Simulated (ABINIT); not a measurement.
# A GW chain in ABINIT: BN (R3m), part 3 of 3

How does a plane-wave GW calculation on BN (R3m) run from the first input to the gap?

ABINIT 10.8.3; LDA and many-body steps on it, plane waves. Known limits of the many-body steps: not at the basis limit.

So far. Step 3 (Bands along the symmetry lines): The gap is 4.076 eV, −0.018 eV from the run before at this level. Step 4 (Empty states on the mesh, 6×6×6 mesh, 20 bands): On this mesh the gap is 4.132 eV. The earlier step found 4.093 eV, so this mesh misses an edge.

### 5. Screening, 6×6×6 mesh, 16 bands, screening to 106.1 eV

The RPA dielectric matrix is built and inverted for each q.

This step: RPA screening on LDA, plane waves, norm-conserving pseudopotentials.

Contents of run.abi:

```
acell 3*1.0 Angstrom
rprim 
  1.251121783212 0.722335498301 3.372934403305
  -1.251121783212 0.722335498301 3.372934403305
  -0.000000000000 -1.444670996678 3.372934403289
ntypat 2
znucl 5 7
natom 2
typat 1 2
xred 
  0.999671200000 0.999671200000 0.999671200000
  0.332761800000 0.332761800000 0.332761800000
pp_dirpath "pseudos"
pseudos "B.upf, N.upf"
ecut 36
ngkpt 6 6 6
nshiftk 1
shiftk 0 0 0
kptopt 1
chksymbreak 0
istwfk *1
occopt 1
irdwfk 1
optdriver 3
nband 16
ecuteps 3.9
inclvkb 2
awtr 1
symchi 1
indata_prefix "in"
outdata_prefix "out"
tmpdata_prefix "tmp"
```

On the command line:

```console
OMP_NUM_THREADS=1 mpirun -n 4 abinit run.abi > log
```

Numbers of over 12 decimals in the logs are rounded to 6 here.

Output:

```text
.Version 10.8.3 of ABINIT. v10.8.2 released Aug 2026.

 Symmetries : space group R3 m (#160); Bravais hR (rhombohedral)
[... echo of the input left out ...]
== DATASET  1 ==================================================================
-   mpi_nproc: 4, omp_nthreads: 1 (-1 if OMP is not activated)

--- !DatasetInfo
iteration_state: {dtset: 1, }
dimensions: {natom: 2, nkpt: 32, mband: 16, nsppol: 1, nspinor: 1, nspden: 1, mpw: 1289, }
cutoff_energies: {ecut:  36.0, pawecutdg:  -1.0, }
electrons: {nelect:   8.00000000E+00, charge:   0.00000000E+00, occopt:   1.00000000E+00, tsmear:   1.00000000E-02, }

 SCREENING: Calculation of the susceptibility and dielectric matrices

 Based on a program developped by R.W. Godby, V. Olevano, G. Onida, and L. Reining.
 Incorporated in ABINIT by V. Olevano, G.-M. Rignanese, and M. Torrent.
.Using double precision arithmetic ; gwpc =  8

[... cell and pseudopotentials left out ...]
--------------------------------------------------------------------------------

 ==== K-mesh for the wavefunctions ====
 Number of points in the irreducible wedge :    32
[... list of points left out ...]
 Together with  6 symmetry operations and time-reversal symmetry
 yields   216 points in the full Brillouin Zone.

 ==== Q-mesh for the screening function ====
 Number of points in the irreducible wedge :    32
[... list of points left out ...]
 Together with  6 symmetry operations and time-reversal symmetry
 yields   216 points in the full Brillouin Zone.

 setmesh: FFT mesh size selected  =    25x   25x   25
          total number of points  =        15625

 vcoul_init : cutoff-mode = AUXILIARY_FUNCTION
 q-points for optical limit:   1
     1)      0.000010    0.000020    0.000030

- screening: taking advantage of time-reversal symmetry
- Maximum band index for partially occupied states nbvw = 4
- Remaining bands to be divided among processors   nbcw = 12
- Number of bands treated by each node ~3

 Number of electrons calculated from density =    8.0000; Expected =    8.0000
 average of density, n =  0.064818
 r_s =    1.5443
 omega_plasma =   24.5586 [eV]

 calculating chi0 at frequencies [eV] :
  1    0.000000E+00    0.000000E+00
  2    0.000000E+00    2.455859E+01

--------------------------------------------------------------------------------
  q-point number  1        q = ( 0.000000, 0.000000, 0.000000) [r.l.u.]
--------------------------------------------------------------------------------
[... chi0 elements left out ...]
 For q-point:  0.000010 0.000020 0.000030
  dielectric constant =   3.8832
  dielectric constant without local fields =   4.2018

  Average fulfillment of the sum rule on Im[epsilon] for q-point    1 :     35.44  [%]
[... wings left out ...]
  q-point number  2        q = ( 0.166667, 0.000000, 0.000000) [r.l.u.]
--------------------------------------------------------------------------------
[... chi0 elements left out ...]
  Average fulfillment of the sum rule on Im[epsilon] for q-point    2 :     74.18  [%]

 [... 30 further q-points ...]
```

The job ended after 8.7 s (4 MPI ranks of Arm Neoverse V2, shared host; peak memory 0.52 GiB).

Numbers from this step:

| Quantity | Value |
| --- | --- |
| ε∞ with local fields, on this mesh, along the program's q direction | 3.883 |
| the same without local fields | 4.202 |
| plasma frequency | 24.56 eV |
| plane waves in the screening matrix | 41 |

Local fields lower ε∞ by 8 %.

### 6. Self-energy, 6×6×6 mesh, 16 bands, screening to 106.1 eV

The self-energy is evaluated for the states that the input lists, and the levels follow from it, in one-shot runs by the linearised quasiparticle equation.

This step: G0W0 on LDA, plane waves, norm-conserving pseudopotentials.

Edit run.abi of step 5 so:

```diff
@@ -23,8 +23,19 @@
 irdwfk 1
-optdriver 3
+optdriver 4
 nband 16
+gwcalctyp 0
+ecutsigx 36
+symsigma 1
+nkptgw 3
+kptgw 
+  -0.3333333333 0.3333333333 0.0000000000
+  0.5000000000 0.5000000000 0.0000000000
+  0.0000000000 0.0000000000 0.0000000000
+bdgw 
+  3 6
+  3 6
+  3 7
 ecuteps 3.9
-inclvkb 2
-awtr 1
-symchi 1
+irdscr 1
+ppmodel 1
 indata_prefix "in"
```

Output:

```text
.Version 10.8.3 of ABINIT. v10.8.2 released Aug 2026.

 Symmetries : space group R3 m (#160); Bravais hR (rhombohedral)
[... echo of the input left out ...]
== DATASET  1 ==================================================================
-   mpi_nproc: 4, omp_nthreads: 1 (-1 if OMP is not activated)

--- !DatasetInfo
iteration_state: {dtset: 1, }
dimensions: {natom: 2, nkpt: 32, mband: 16, nsppol: 1, nspinor: 1, nspden: 1, mpw: 1289, }
cutoff_energies: {ecut:  36.0, pawecutdg:  -1.0, }
electrons: {nelect:   8.00000000E+00, charge:   0.00000000E+00, occopt:   1.00000000E+00, tsmear:   1.00000000E-02, }

 SIGMA: Calculation of the GW corrections

 Based on a program developped by R.W. Godby, V. Olevano, G. Onida, and L. Reining.
 Incorporated in ABINIT by V. Olevano, G.-M. Rignanese, and M. Torrent.
.Using double precision arithmetic ; gwpc =  8

[... cell and pseudopotentials left out ...]
--------------------------------------------------------------------------------

 ==== K-mesh for the wavefunctions ====
 Number of points in the irreducible wedge :    32
[... list of points left out ...]
 Together with  6 symmetry operations and time-reversal symmetry
 yields   216 points in the full Brillouin Zone.

 ==== Q-mesh for screening function ====
 Number of points in the irreducible wedge :    32
[... list of points left out ...]
 Together with  6 symmetry operations and time-reversal symmetry
 yields   216 points in the full Brillouin Zone.

 vcoul_init : cutoff-mode = AUXILIARY_FUNCTION
 q-points for optical limit:   1
     1)      0.000010    0.000020    0.000030
 setmesh: FFT mesh size selected  =    40x   40x   40
          total number of points  =        64000

 Number of electrons calculated from density =    8.0000; Expected =    8.0000
 average of density, n =  0.064818
 r_s =    1.5443
 omega_plasma =   24.5586 [eV]

 === KS Band Gaps ===
  >>>> For spin  1
   Minimum direct gap =   4.5877 [eV], located at k-point      :  -0.3333  0.3333  0.0000
   Fundamental gap    =   4.1319 [eV], Top of valence bands at :  -0.3333  0.3333  0.0000
                                       Bottom of conduction at :   0.5000  0.5000  0.0000
 SIGMA fundamental parameters:
 PLASMON POLE MODEL  1
 number of plane-waves for SigmaX                 1259
 number of plane-waves for SigmaC and W             41
 number of plane-waves for wavefunctions          1259
 number of bands                                    16
 number of independent spin polarizations            1
 number of spinorial components                      1
 number of k-points in IBZ                          32
 number of q-points in IBZ                          32
 number of symmetry operations                       6
 number of k-points in BZ                          216
 number of q-points in BZ                          216
 number of frequencies for dSigma/dE                 9
 frequency step for dSigma/dE [eV]                0.25
 number of omega for Sigma on real axis              0
 max omega for Sigma on real axis  [eV]           0.00
 zcut for avoiding poles [eV]                     0.10

 EPSILON^-1 parameters (SCR file):
 dimension of the eps^-1 matrix on file             41
 dimension of the eps^-1 matrix used                41
 number of plane-waves for wavefunctions          1259
 number of bands                                    16
 number of q-points in IBZ                          32
 number of frequencies                               2
 number of real frequencies                          1
 number of imag frequencies                          1

 matrix elements of self-energy operator (all in [eV])

 Perturbative Calculation

--- !SelfEnergy_ee
iteration_state: {dtset: 1, }
kpoint     : [  -0.333,    0.333,    0.000, ]
spin       : 1
KS_gap     :    4.588
QP_gap     :    6.340
Delta_QP_KS:    1.753
data: !SigmaeeData |
     Band     E0 <VxcDFT>   SigX SigC(E0)      Z dSigC/dE  Sig(E)    E-E0       E
        3  -4.648 -15.963 -22.788   5.174   0.777  -0.287 -17.245  -1.282  -5.930
        4   2.395 -16.410 -19.886   3.152   0.808  -0.238 -16.672  -0.262   2.133
        5   6.983 -11.164  -5.695  -3.676   0.831  -0.203  -9.674   1.490   8.473
        6  14.468  -9.591  -3.736  -4.027   0.839  -0.192  -8.058   1.533  16.002

--- !SelfEnergy_ee
iteration_state: {dtset: 1, }
kpoint     : [   0.500,    0.500,    0.000, ]
spin       : 1
KS_gap     :    5.326
QP_gap     :    7.211
Delta_QP_KS:    1.886
data: !SigmaeeData |
     Band     E0 <VxcDFT>   SigX SigC(E0)      Z dSigC/dE  Sig(E)    E-E0       E
        3  -1.762 -17.243 -22.808   4.629   0.798  -0.254 -17.989  -0.747  -2.509
        4   1.201 -15.176 -19.036   3.257   0.807  -0.240 -15.663  -0.487   0.714
        5   6.527 -10.921  -5.901  -3.351   0.838  -0.193  -9.522   1.399   7.926
        6  12.376 -13.126  -6.810  -4.092   0.830  -0.204 -11.279   1.847  14.223

--- !SelfEnergy_ee
iteration_state: {dtset: 1, }
kpoint     : [   0.000,    0.000,    0.000, ]
spin       : 1
KS_gap     :    6.183
QP_gap     :    7.612
Delta_QP_KS:    1.429
data: !SigmaeeData |
     Band     E0 <VxcDFT>   SigX SigC(E0)      Z dSigC/dE  Sig(E)    E-E0       E
        3   1.096 -18.219 -22.907   4.111   0.811  -0.232 -18.687  -0.468   0.628
        4   1.096 -18.219 -22.907   4.111   0.811  -0.232 -18.687  -0.468   0.628
        5   7.279  -8.999  -4.376  -3.496   0.853  -0.172  -8.038   0.962   8.240
        6  14.067 -14.384  -7.395  -3.891   0.835  -0.198 -11.798   2.586  16.653
        7  14.067 -14.384  -7.395  -3.891   0.835  -0.198 -11.798   2.586  16.653

== END DATASET(S) ==============================================================
================================================================================

 -outvars: echo values of variables after computation  --------
           etotal      0.0000000000E+00
            nband          16
             nkpt          32
          spgroup         160
 [... the other variables as echoed above ...]

 Calculation completed.
```

Wall time 3.6 s (4 MPI ranks); peak memory 0.41 GiB; 14 s of CPU time.

Numbers from this step:

```
G0W0 gap on the points computed              : 5.793 eV
starting gap on the mesh                     : 4.132 eV
k of the valence top                         : -0.3333, 0.3333, 0
k of the conduction bottom                   : 0.5, 0.5, 0
Z at the valence top                         : 0.808
Z at the conduction bottom                   : 0.838
least direct G0W0 gap on the computed points : 6.340 eV
```

The gap on the mesh goes from 4.13 eV to 5.79 eV, a correction of +1.66 eV. The start differs from the 4.09 eV found before because the two sample other k points.

Limits: finite bands, cutoff and mesh. v1 is the top filled band, c1 the lowest empty one. The levels before and after the correction (eV, zero at the valence-band top of each column):

|  | conduction bottom | valence top |
| --- | --- | --- |
| Kohn-Sham | 4.13 | 0.00 |
| G0W0 | 5.79 | 0.00 |

|  | level | energy (eV) |
| --- | --- | --- |
| Kohn-Sham | (-0.333 0.333 0) v2 | -7.043 |
| Kohn-Sham | (-0.333 0.333 0) v1 | 0.000 |
| Kohn-Sham | (-0.333 0.333 0) c1 | 4.588 |
| Kohn-Sham | (-0.333 0.333 0) c2 | 12.073 |
| Kohn-Sham | (0.5 0.5 0) v2 | -4.157 |
| Kohn-Sham | (0.5 0.5 0) v1 | -1.194 |
| Kohn-Sham | (0.5 0.5 0) c1 | 4.132 |
| Kohn-Sham | (0.5 0.5 0) c2 | 9.981 |
| G0W0 | (-0.333 0.333 0) v2 | -8.063 |
| G0W0 | (-0.333 0.333 0) v1 | 0.000 |
| G0W0 | (-0.333 0.333 0) c1 | 6.340 |
| G0W0 | (-0.333 0.333 0) c2 | 13.869 |
| G0W0 | (0.5 0.5 0) v2 | -4.642 |
| G0W0 | (0.5 0.5 0) v1 | -1.419 |
| G0W0 | (0.5 0.5 0) c1 | 5.793 |
| G0W0 | (0.5 0.5 0) c2 | 12.090 |

### 7. Where the time went

Times are wall times on 4 MPI ranks of Arm Neoverse V2, shared host, good to a factor of about two.

| step | time | share | memory (GiB) |
| --- | --- | --- | --- |
| ground state | 16 s | 41 % | 0.3 |
| bands along the symmetry lines | 5.2 s | 14 % | 0.26 |
| empty states on the mesh | 4.9 s | 13 % | 0.26 |
| screening | 8.7 s | 23 % | 0.52 |
| self-energy | 3.6 s | 10 % | 0.41 |

### 8. Summary of results

```json
{
 "LDA gap": "4.08 eV, indirect",
 "G0W0 gap on the mesh": "5.79 eV",
 "G0W0 gap over the zone (rigid shift)": "5.74 eV",
 "GW settings": "6×6×6 mesh, 16 bands, screening to 106.1 eV, Godby-Needs plasmon pole",
 "known limits": "not at the basis limit"
}
```

G0W0 moves the gap on the mesh from 4.13 eV to 5.79 eV (+1.66 eV), with Z of 0.81 and 0.84 at the edges. The mesh misses the band edges by 0.06 eV in all; a rigid shift gives 5.74 eV for the zone. Local fields lower the RPA ε∞ on this mesh from 4.20 to 3.88. Only 3 of the mesh's irreducible points were corrected, so a valley elsewhere could overtake. The dearest step here is «ground state». Bands and cutoff are finite, so the gap is not at the basis limit. The miss can reach some tenths of an eV and take either sign; the mesh is an error of its own. In the G0W0 run levels were corrected at 3 k points alone, so a gap called «on the mesh» is the least over those, and an edge elsewhere would be missed. A denser mesh or path gives a starting gap of 4.08 eV: the GW mesh misses a band edge, so its gaps are not the fundamental one.

[Paths, hosts, dates, memory and timing lines, banners, echoed tables and standing remarks are left out of the program output.]

[Logs are printed without paths, hosts, clocks, repeated set-up lines and the standing remarks that a program may print on its own settings, such as how far it seeks lower states.]

[Runs of the session that timed out or met a known fault of the program may be left out.]

[Hosts, paths, dates, database ids (printed as entryN), source tags and the programs' standing remarks are cut or masked in the printed files.]

[G0W0 gaps are taken among the corrected bands and points alone; a level outside them can change the order at an edge.]

[Where the unnamed code stands beside ABINIT at settings called matched, ABINIT's density can come from a denser mesh and the files from another edition; pairs whose starting gaps differed by over 0.03 eV were left out, so agreement reads better than it is.]
